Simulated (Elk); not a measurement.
**Bands of TbCuGe in the lowest magnetic state tried**

Aim: the bands and densities of states of TbCuGe in the lowest state of several starts.

Main program and level: Elk 11.2.3 (patched build); PBE with U = 6.00 eV on Tb f; all-electron APW+lo, Dirac cores, scalar-relativistic bands.

## (1) The structure

The structure is hexagonal, space group P6_3mc (No. 186). The conventional cell has a = 4.220 Å, b = 4.220 Å, c = 7.389 Å, α = 90.00°, β = 90.00°, γ = 120.00°. Nearest to Tb lie 6 Cu at 2.95 to 3.17 Å and 6 Ge at 2.97 to 3.15 Å. Nearest to Cu lie 3 Ge at 2.46 Å and 6 Tb at 2.95 to 3.17 Å. Nearest to Ge lie 3 Cu at 2.46 Å and 6 Tb at 2.97 to 3.15 Å. Farther neighbours are not listed.

The cell comes from a database of computed structures and need not be the stable phase.

## (2) Ground-state run

Bands and densities of states are read from a converged potential, so the magnetic state comes first.

This is the lowest of the starts that converged (antiferro +-).

Moments are seeded by fields in the spheres (the last three columns under atoms), set against the wanted direction and reduced each loop.

elk.in reads:

```
tasks
  0

xctype
  20

rgkmax
  7.0

nempty
  8

swidth
  0.001837

reducebf
  0.6

epsengy
  1e-05

maxscl
  100

lmaxi
  3

spinpol
  .true.

sppath
  './'

avec
  7.97406811642 0.00000000000 0.00000000000
  -3.98703405821 6.90574556029 0.00000000000
  0.00000000000 0.00000000000 13.96236647718

atoms
  3
  'Tb.in'
  2
  0.0000000000 0.0000000000 0.7521788300   0.000000 0.000000 -0.500000
  0.0000000000 0.0000000000 0.2521788300   0.000000 0.000000 0.500000
  'Cu.in'
  2
  0.6666666700 0.3333333300 0.5259931400   0.000000 0.000000 0.000000
  0.3333333300 0.6666666700 0.0259931400   0.000000 0.000000 0.000000
  'Ge.in'
  2
  0.3333333300 0.6666666700 0.4823270300   0.000000 0.000000 0.000000
  0.6666666700 0.3333333300 0.9823270300   0.000000 0.000000 0.000000

ngridk
  12 12 6

dft+u
  1 1
  1 3 0.220496 0.000000
```

The run is started by

```bash
OMP_NUM_THREADS=8 elk
```

Numbers of over 12 decimals in the logs are rounded to 6 here.

The program printed:

```text
Warning(init1): few empty states an atom for a second variation :    8.000000000
 they are its basis, with spin, DFT+U, afieldc (12 by default), in Hartree-Fock and RDMFT; 30 and more for pressures
Warning(gndstate): core states of species 2 leak from the muffin-tin :   0.2794533487E-03
Warning(gndstate): core states of species 3 leak from the muffin-tin :   0.6054208318E-03
Warning(gndstate): forces or DFT+U at lmaxo under 8 : 6
  [figures from our tests cut]: type lmaxo 8 and lmaxapw 10

--- INFO.OUT ---
┌─────────────────────────┐
│ Elk code version 11.2.3 │
└─────────────────────────┘

All units are atomic (Hartree, Bohr, etc.)

┌─────────────────────────────────────────────────┐
│ Ground-state run starting from atomic densities │
└─────────────────────────────────────────────────┘

Lattice vectors :
   7.974068116       0.000000000       0.000000000
  -3.987034058       6.905745560       0.000000000
   0.000000000       0.000000000       13.96236648

Species : 1 (Tb)
 parameters loaded from : Tb.in
 name : terbium
 nuclear charge    :   -65.00000000
 electronic charge :    65.00000000
 atomic mass :    289703.1725
 muffin-tin radius :    2.800000000
 number of radial points in muffin-tin :   1393
 inner part over the whole radius :   0.9970743041E-02
 number on inner part of muffin-tin    :    998
 approximate nuclear radius :   0.9652345198E-04
 number of mesh points to nuclear radius :    512
 atomic positions (lattice), magnetic fields (Cartesian) :
  1 :   0.00000000  0.00000000  0.00000000    0.00000000  0.00000000 -0.50000000
  2 :   0.00000000  0.00000000  0.50000000    0.00000000  0.00000000  0.50000000

Species : 2 (Cu)
 parameters loaded from : Cu.in
 name : copper
 nuclear charge    :   -29.00000000
 electronic charge :    29.00000000
 atomic mass :    115837.2717
 muffin-tin radius :    2.297012387
 number of radial points in muffin-tin :    993
 inner part over the whole radius :   0.9864895178E-02
 number on inner part of muffin-tin    :    700
 approximate nuclear radius :   0.7406004541E-04
 number of mesh points to nuclear radius :    337
 atomic positions (lattice), magnetic fields (Cartesian) :
  1 :   0.66666667  0.33333333  0.77381431    0.00000000  0.00000000  0.00000000
  2 :   0.33333333  0.66666667  0.27381431    0.00000000  0.00000000  0.00000000

Species : 3 (Ge)
 parameters loaded from : Ge.in
 name : germanium
 nuclear charge    :   -32.00000000
 electronic charge :    32.00000000
 atomic mass :    132414.6196
 muffin-tin radius :    2.297012387
 number of radial points in muffin-tin :    993
 inner part over the whole radius :   0.9877480862E-02
 number on inner part of muffin-tin    :    701
 approximate nuclear radius :   0.7637961215E-04
 number of mesh points to nuclear radius :    341
 atomic positions (lattice), magnetic fields (Cartesian) :
  1 :   0.33333333  0.66666667  0.73014820    0.00000000  0.00000000  0.00000000
  2 :   0.66666667  0.33333333  0.23014820    0.00000000  0.00000000  0.00000000

Total number of atoms per unit cell :    6
Total muffin-tin volume :    386.9712989
 ratio of muffin-tin to unit cell volume :   0.5033026398

Spin treatment :
 spin-polarised
 global magnetic field (Cartesian) :    0.000000000       0.000000000       0.000000000
 collinear magnetisation in z-direction

Number of Bravais lattice symmetries :   24
Number of crystal symmetries         :   12
Crystal has no inversion symmetry
Complex Hermitian eigensolver will be used

k-point grid :     12    12     6
k-point offset :    0.000000000       0.000000000       0.000000000
k-point set is reduced with full crystal symmetry group
Total number of k-points :      114

Muffin-tin radius times maximum |G+k| :    7.000000000
 using average radius
Maximum |G+k| for APW functions       :    2.840131138
Maximum (1/2)|G+k|²                   :    4.033172442
Maximum |G| for potential and density :    12.00000000
Constant for pseudocharge density :    8
 order of it for each species :   15  15  15
 order of it for pair densities of each species (exact exchange by exxq0 0: 15) :   13   8   8
Radial integration step length :    1

G-vector grid sizes :     32    32    54
Number of G-vectors :    22481

Maximum angular momentum used for
 APW functions            :    8
 outer part of muffin-tin :    6
 inner part of muffin-tin :    3

Number of empty states         :     48
Total number of valence states :    198
Total number of core states    :    152

Third-order local-orbitals added for an l without core states : T
Total number of local-orbitals :    152

Exchange-correlation functional :     20     0     0
 Perdew-Burke-Ernzerhof, Phys. Rev. Lett. 77, 3865 (1996)
 gradient requirement :    1
 generalised gradient approximation (GGA)

DFT+U calculation
 fully localised limit (FLL)
 see Phys. Rev. B 52, R5467 (1995)
 species : 1 (Tb), l = 3, U =   0.22049600, J =   0.00000000

Smearing type :    3
 Fermi-Dirac
Smearing width :   0.1837000000E-02
Effective electronic temperature (K) :    580.0787206

Mixing type :    3
 Broyden mixing, J. Phys. A: Math. Gen. 17, L317 (1984)

Kohn-Sham potential initialised from atomic data

┌──────────────────────────────┐
│ Self-consistent loop started │
└──────────────────────────────┘

┌─────────────────┐
│ Loop number : 1 │
└─────────────────┘

Energies :
 Fermi                       :     0.230560
 sum of occupied eigenvalues :     -18716.554190823
 electron kinetic            :      33184.682358555
 core electron kinetic       :      32111.990011426
 Coulomb                     :     -63325.572267190
 Coulomb potential           :     -51083.670727509
 nuclear-nuclear             :     -3260.8891286174
 electron-nuclear            :     -69122.227265031
 Hartree                     :      9057.5441264581
 Madelung                    :     -37783.736903435
 xc potential                :     -816.45838469783
 xc effective B-field        :     -1.208669
 external B-field            :      0.000000
 exchange                    :     -789.09347613547
 correlation                 :     -13.350600093793
 DFT+U                       :      1.405440
 electron entropic           :    -0.14794575713468E-02
 total energy                :     -30941.930024048
 (external B-field energy excluded from total)

Density of states at Fermi energy :    128.7728996
 (states/Hartree/unit cell)

Estimated indirect band gap :   0.4407184268E-03
 from k-point 71 to k-point 85
Estimated direct band gap   :   0.1054969301E-02
 at k-point 49

Charges :
 core                        :    152.0000000
 valence                     :    100.0000000
 interstitial                :    11.10937061
 muffin-tins (core leakage)
  species : 1 (Tb)
   atom 1                    :    61.92292401     (  0.8595027921E-05)
   atom 2                    :    61.92292401     (  0.8595027921E-05)
  species : 2 (Cu)
   atom 1                    :    27.67525212     (  0.3151544712E-03)
   atom 2                    :    27.67525212     (  0.3151544712E-03)
  species : 3 (Ge)
   atom 1                    :    30.84713857     (  0.6209357499E-03)
   atom 2                    :    30.84713857     (  0.6209357499E-03)
 total in muffin-tins        :    240.8906294
 total calculated charge     :    251.9967854
 total charge                :    252.0000000
 error                       :   0.3214629792E-02

Moments :
 interstitial                :  -0.9888912018E-16
 muffin-tins
  species : 1 (Tb)
   atom 1                    :    6.778156023
   atom 2                    :   -6.778156023
  species : 2 (Cu)
   atom 1                    :  -0.6989300689E-02
   atom 2                    :   0.6989300689E-02
  species : 3 (Ge)
   atom 1                    :  -0.9167119059E-03
   atom 2                    :   0.9167119059E-03
 total in muffin-tins        :   0.3552713679E-14
 total moment                :   0.3453824559E-14

[... earlier loops left out ...]

┌──────────────────┐
│ Loop number : 27 │
└──────────────────┘

Energies :
 Fermi                       :     0.284599
 sum of occupied eigenvalues :     -18727.881161835
 electron kinetic            :      33286.466065145
 core electron kinetic       :      32117.208772891
 Coulomb                     :     -63425.068383004
 Coulomb potential           :     -50957.981224484
 nuclear-nuclear             :     -3260.8891286174
 electron-nuclear            :     -69446.565762589
 Hartree                     :      9282.3865082027
 Madelung                    :     -37946.077770762
 xc potential                :     -1055.2737744088
 xc effective B-field        :     -1.092228
 external B-field            :      0.000000
 exchange                    :     -796.25832496547
 correlation                 :     -13.421177593743
 DFT+U                       :      1.751470
 electron entropic           :    -0.33929522065520E-03
 total energy                :     -30946.530690173
 (external B-field energy excluded from total)

Density of states at Fermi energy :    28.98155252
 (states/Hartree/unit cell)

Estimated indirect band gap :   0.4950313973E-04
 from k-point 24 to k-point 100
Estimated direct band gap   :   0.3580624227E-03
 at k-point 24

Charges :
 core                        :    152.0000000
 valence                     :    100.0000000
 interstitial                :    8.913004552
 muffin-tins (core leakage)
  species : 1 (Tb)
   atom 1                    :    63.08381195     (  0.6338135911E-05)
   atom 2                    :    63.08381195     (  0.6338135911E-05)
  species : 2 (Cu)
   atom 1                    :    28.05871792     (  0.2794533487E-03)
   atom 2                    :    28.05871792     (  0.2794533487E-03)
  species : 3 (Ge)
   atom 1                    :    30.40096785     (  0.6054208318E-03)
   atom 2                    :    30.40096785     (  0.6054208318E-03)
 total in muffin-tins        :    243.0869954
 total calculated charge     :    251.9972993
 total charge                :    252.0000000
 error                       :   0.2700721258E-02

Moments :
 interstitial                :  -0.2029696671E-15
 muffin-tins
  species : 1 (Tb)
   atom 1                    :    6.098811052
   atom 2                    :   -6.098811052
  species : 2 (Cu)
   atom 1                    :   0.6015577020E-02
   atom 2                    :  -0.6015577020E-02
  species : 3 (Ge)
   atom 1                    :   0.8460366313E-04
   atom 2                    :  -0.8460366313E-04
 total in muffin-tins        :   0.8900080109E-15
 total moment                :   0.6870383438E-15

┌──────────────────────────────┐
│ Self-consistent loop stopped │
└──────────────────────────────┘

Warning : core states of species 2 leak from the muffin-tin :   0.2794533487E-03

Warning : core states of species 3 leak from the muffin-tin :   0.6054208318E-03

Warning : forces or DFT+U at lmaxo under 8 : 6

Wrote STATE.OUT
```

It took 23 min on 8 threads of Arm Neoverse V2, shared host; peak memory 1.5 GiB.

Spin moment in the muffin-tin sphere by atom:

```csv
atom,spin moment in the muffin-tin sphere (μB)
Tb1,6.10
Tb2,-6.10
Cu3,0.01
Cu4,-0.01
Ge5,0.00
Ge6,0.00
```

This step gave:

```
density of states at the Fermi level : 1.065 states/eV/cell
moment between the spheres           : 0 μB
magnetization                        : 0 μB
final state                          : antiferromagnetic
```

## (3) Bands and density of states

The potential is kept. Point names follow a standard table for this cell's lattice and can differ from other conventions. The density of states is interpolated from the levels on the mesh (so its value at the Fermi level can differ from the smeared one of the ground-state run), and the bands are solved anew along a path of special points.

elk.in: that of step 2 with these lines changed.

```diff
@@ -1,3 +1,5 @@
 tasks
-  0
+  10
+  20
+  15
 
@@ -42,4 +44,4 @@
   2
-  0.0000000000 0.0000000000 0.7521788300   0.000000 0.000000 -0.500000
-  0.0000000000 0.0000000000 0.2521788300   0.000000 0.000000 0.500000
+  0.0000000000 0.0000000000 0.7521788300   0.000000 0.000000 -0.000500
+  0.0000000000 0.0000000000 0.2521788300   0.000000 0.000000 0.000500
   'Cu.in'
@@ -59 +61,15 @@
   1 3 0.220496 0.000000
+
+wplot
+  300 60 1
+  -0.35000 0.25000
+
+plot1d
+  7 84
+  0.00000000 0.00000000 0.00000000
+  0.50000000 0.00000000 0.00000000
+  0.33333333 0.33333333 0.00000000
+  0.00000000 0.00000000 0.00000000
+  0.00000000 0.00000000 0.50000000
+  0.50000000 0.00000000 0.50000000
+  0.33333333 0.33333333 0.50000000
```

The run is started by

```bash
OMP_NUM_THREADS=8 elk
```

The program printed:

```text
┌─────────────────────────────────┐
│ Elk code version 11.2.3 started │
└─────────────────────────────────┘

Info(readinput): the functional depends on the density's gradient
 muffin-tin radial points multiplied by    2.00000
 (not where nrmtscf is given)

┌───────────────────┐
│ Current task : 10 │
└───────────────────┘
Info(checkmt): changed muffin-tin radius of species 2 (Cu) from   2.4000 to   2.2970
Info(checkmt): changed muffin-tin radius of species 3 (Ge) from   2.4000 to   2.2970

Info(findsymcrys): atomic basis shift (lattice) :
   0.000000000       0.000000000      0.2478211700
See GEOMETRY.OUT for new atomic positions

Info(writedos):
 Total density of states written to TDOS.OUT

 Partial density of states written to PDOS_Sss_Aaaaa.OUT
 for all species and atoms

 Spin-quantisation axis :    0.000000000       0.000000000       1.000000000

 Eigenvalues of a random matrix symmetrised with the site
 symmetries in the Yₗₘ basis written to ELMIREP.OUT for all
 species and atoms. Degenerate eigenvalues correspond to
 irreducible representations of each site symmetry group

 Interstitial density of states written to IDOS.OUT

 Fermi energy is at zero in plots

 DOS units are states/Hartree/unit cell

┌───────────────────┐
│ Current task : 20 │
└───────────────────┘

Info(bandstr):
 Band structure plot written to BAND.OUT

 Fermi energy is at zero in plot

 Vertex location lines written to BANDLINES.OUT

┌───────────────────┐
│ Current task : 15 │
└───────────────────┘

Warning(init1): few empty states an atom for a second variation :    8.000000000
 they are its basis, with spin, DFT+U, afieldc (12 by default), in Hartree-Fock and RDMFT; 30 and more for pressures

Info(writelsj):
 muffin-tin L, S and J expectation values written to LSJ.OUT

┌──────────────────┐
│ Elk code stopped │
└──────────────────┘
```

The job ended after 4.2 min (8 threads; peak memory 1.9 GiB; 21 min of CPU time).

Electronic bands along the path, in eV, zero at the Fermi level; # counts the bands kept:

```csv
point,up #21,up #22,up #23,up #24,down #21,down #22,down #23,down #24
Γ,-0.02,0.61,0.88,0.88,-0.02,0.61,0.88,0.88
0.47 of the way,-1.07,-0.85,-0.48,0.10,-1.07,-0.85,-0.48,0.10
M,-1.55,-1.42,-0.92,-0.15,-1.55,-1.42,-0.92,-0.15
halfway,-2.00,-1.43,-1.28,0.80,-2.00,-1.43,-1.28,0.80
K,-1.82,-1.33,-1.31,1.38,-1.82,-1.33,-1.31,1.34
halfway,-1.59,-1.22,-0.55,0.41,-1.59,-1.22,-0.55,0.41
Γ,-0.02,0.61,0.88,0.88,-0.02,0.61,0.88,0.88
0.56 of the way,-0.68,0.41,0.41,0.69,-0.68,0.41,0.41,0.69
A,-0.34,-0.08,-0.08,0.94,-0.34,-0.08,-0.08,0.94
0.47 of the way,-1.37,-0.94,-0.90,0.61,-1.37,-0.94,-0.90,0.61
L,-1.63,-0.97,-0.93,0.17,-1.63,-0.98,-0.93,0.18
halfway,-2.26,-0.92,-0.88,0.30,-2.26,-0.92,-0.89,0.30
H,-2.71,-0.90,-0.88,0.43,-2.71,-0.90,-0.88,0.43
```

The density of states has structure finer than the step of the table below, so its rows give means over 0.5 eV, whole bins alone (the curve runs from -9.52 to 6.75 eV). Peaks (eV: height): up -9.31: 12.2, -8.65: 10.1, -3.21: 17.3, 1.58: 11.9; down -9.31: 12.2, -8.65: 10.2, -3.21: 17.3, 1.58: 11.8; Tb1 f up -9.31: 11.5, -8.65: 8.27, -7.40: 6.06, -6.42: 6.06; Tb1 f down -3.37: 2.92, 1.58: 10.5, 2.01: 6.40, 3.54: 3.36; Cu3 d up -3.21: 7.26.

The density of states by energy, zero at the Fermi level; means over each step; 7 of 8 lines; values in states/eV/cell:

```csv
energy (eV),up,down,Tb1 f up,Tb1 f down,Cu3 d up,Cu3 d down,Ge5 p up
-9.0,2.46,2.46,1.01,0.00114,0.0186,0.0209,0.00192
-8.5,5.26,5.27,3.43,0.00217,0.0354,0.0315,0.00242
-8.0,0.0539,0.0528,0.0122,7.1e-5,7.1e-4,8.4e-4,3.1e-5
-7.5,2.00,2.00,1.98,2.2e-5,4.6e-4,2.8e-4,1.6e-4
-7.0,0,0,0,0,0,0,0
-6.5,2.00,2.00,1.98,0,0.00137,7.1e-4,3.3e-4
-6.0,1.9e-5,1.9e-5,0,0,0,0,1.9e-6
-5.5,0.212,0.212,3.1e-4,1.4e-4,0.00627,0.00653,0.0164
-5.0,1.15,1.15,0.00275,0.00181,0.0684,0.0699,0.0890
-4.5,2.27,2.27,0.00503,0.00384,0.322,0.311,0.157
-4.0,3.36,3.39,0.00570,0.102,1.04,1.04,0.143
-3.5,10.2,10.2,0.0102,1.57,3.57,3.37,0.135
-3.0,7.62,7.63,0.00813,0.310,2.98,3.18,0.0330
-2.5,1.33,1.33,0.00257,0.0126,0.302,0.319,0.0565
-2.0,2.07,2.07,0.00414,0.0147,0.252,0.263,0.157
-1.5,1.81,1.81,0.00497,0.0137,0.189,0.180,0.150
-1.0,2.89,2.89,0.00778,0.0245,0.263,0.254,0.266
-0.5,0.850,0.850,0.00296,0.0113,0.0735,0.0729,0.0750
0.0,0.648,0.647,0.00161,0.0117,0.0432,0.0487,0.0250
0.5,2.14,2.14,0.00454,0.0828,0.0761,0.0820,0.0521
1.0,1.37,1.37,0.00256,0.328,0.0388,0.0375,0.0244
1.5,6.14,6.14,0.00436,5.19,0.0404,0.0436,0.0278
2.0,4.63,4.63,0.00436,3.44,0.0453,0.0453,0.0317
2.5,2.09,2.09,0.00977,0.485,0.0538,0.0446,0.0501
3.0,2.55,2.55,0.0122,0.304,0.0611,0.0502,0.0617
3.5,4.61,4.61,0.0139,1.66,0.0641,0.0533,0.0733
4.0,2.16,2.16,0.0109,0.164,0.0402,0.0448,0.0532
4.5,2.27,2.27,0.0103,0.0560,0.0294,0.0363,0.0531
5.0,2.20,2.20,0.0116,0.0451,0.0294,0.0352,0.0634
5.5,1.76,1.76,0.0106,0.0328,0.0274,0.0274,0.0760
6.0,2.18,2.18,0.0138,0.0342,0.0365,0.0377,0.0934
```

## (4) Summary of results

- state: antiferromagnetic
- largest moment: 6.10 μB

What this shows: Right at the Fermi level (the table gives means over its steps) the density of states is 0.40 states/eV a cell for spin up and 0.40 for spin down. Within the window shown, the centres of the Tb1 f states of the two spins lie 9.4 eV apart, a rough measure of the splitting of the spins, to which the U adds. The state is the lowest of the starts that converged. These are Kohn–Sham levels without spin–orbit coupling. Open f shells have many stationary orbital fillings, so the state need not be the lowest, and spin-only moments miss the orbital part.

[Logs and program files are shortened in this print: banners, set-up blocks, solver, clock and traceback lines can be left out without a mark of their own.]

[Logs are printed without paths, hosts, clocks, repeated set-up lines and the standing remarks that a program may print on its own settings, such as how far it seeks lower states.]

[Hosts, paths, dates, database ids (printed as entryN), source tags and the programs' standing remarks are cut or masked in the printed files.]

[Where a cell is said to come from a database of computed structures, the database is the Materials Project.]
